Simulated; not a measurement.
# CsH (Fm-3m): vibrational entropy S against temperature, fitted and tested on a withheld row

The database entry behind the starting cell differs from later determinations by our own check (0.1 to 0.3 % short, probably kX units), so it need not match the best structure at ambient conditions.

System: CsH (Fm-3m), 1 Cs and 1 H in the cell. Cell as run: a = 4.420, b = 4.420, c = 4.420 Å, angles 60.0, 60.0, 60.0°, 2 atoms. From the study “Lattice dynamics of CsH (Fm-3m)”.

Method: DFT PBEsol, scalar-relativistic, plane waves, PseudoDojo norm-conserving pseudopotentials. Settings shared by all rows: cutoff 979.61 eV, 8×8×8 k-mesh, 4×4×4 q-mesh, fixed occupations. Without the field, the optical modes at Γ form one degenerate level at 402 cm⁻¹. With the macroscopic field of the longitudinal modes the top of the zone-centre spectrum lies at 690 cm⁻¹, against 402 cm⁻¹ without it. Spin-orbit coupling is left out, which can matter for the heavy elements here. These are harmonic frequencies at zero temperature: anharmonic shifts, linewidths and thermal expansion are left out.

Harmonic thermodynamic functions per atom, from the density of states. Interpolated from a 4×4×4 q mesh.

The table, with one value held back:

```csv
temperature (K),vibrational entropy S (J/mol-atom/K)
0,0.00
50,10.79
100,18.89
200,28.86
300,36.36
400,42.39
500,47.38
600,51.59
700,55.23
800,58.43
900,61.27
1000,?
```

Fit the rows given and predict the vibrational entropy S at temperature = 1000 K.

**Law.** At high temperature the harmonic entropy is S = 3R [ln(T/θ₀) + 1] + b/T², with kθ₀ the geometric mean of ħω, so S − 3R ln T is a straight line in 1/T² (3R = 24.943 J/(mol K), T in K). Only rows from 300 K up are used. In symbols, S − 3R ln T = c0 + c1 (10⁴/T²), with vibrational entropy S in J/mol-atom/K.

**Fit.** Least squares on 7 rows: the means are 0.0413953 for 10⁴/T² and -107.637 for S − 3R ln T; the sums about the means are Sxx = 0.00744136 and Sxy = 0.187942. So c1 = Sxy/Sxx = 25.2564 and c0 = -107.637 − c1 × 0.0413953 = -108.683.

```csv
temperature (K),10⁴/T²,S − 3R ln T,computed,fit,computed − fit
300,0.11111,-105.9117,36.36,36.395,-0.035
400,0.0625,-107.0575,42.39,42.343,0.047
500,0.04,-107.6335,47.38,47.341,0.039
600,0.027778,-107.9712,51.59,51.580,0.010
700,0.020408,-108.1762,55.23,55.239,-0.009
800,0.015625,-108.3069,58.43,58.449,-0.019
900,0.012346,-108.4049,61.27,61.304,-0.034
```

The intercept is 3R (1 − ln θ₀), so θ₀ = exp(1 − c0/3R) = 212 K, or 147 cm⁻¹.

**Prediction.** At temperature = 1000 K, 10⁴/T² = 0.01, the fit gives S − 3R ln T = -108.4304, so the law predicts 63.872 J/mol-atom/K. The computed value is 63.83 J/mol-atom/K, 0.042 below the prediction (0.1 % of it). The row lies beyond the fitted rows, so this is an extrapolation.

Measured cost: 2.5 min on 4 threads of Arm Neoverse V1, shared host (DFPT phonons, PBEsol, CsH, 2 atoms, k-mesh 8×8×8, cutoff 979.6 eV, q-mesh 4×4×4).

[Logs are printed without paths, hosts, clocks, repeated set-up lines and the standing remarks that a program may print on its own settings, such as how far it seeks lower states.]

[Hosts, paths, dates, database ids (printed as entryN), source tags and the programs' standing remarks are cut or masked in the printed files.]
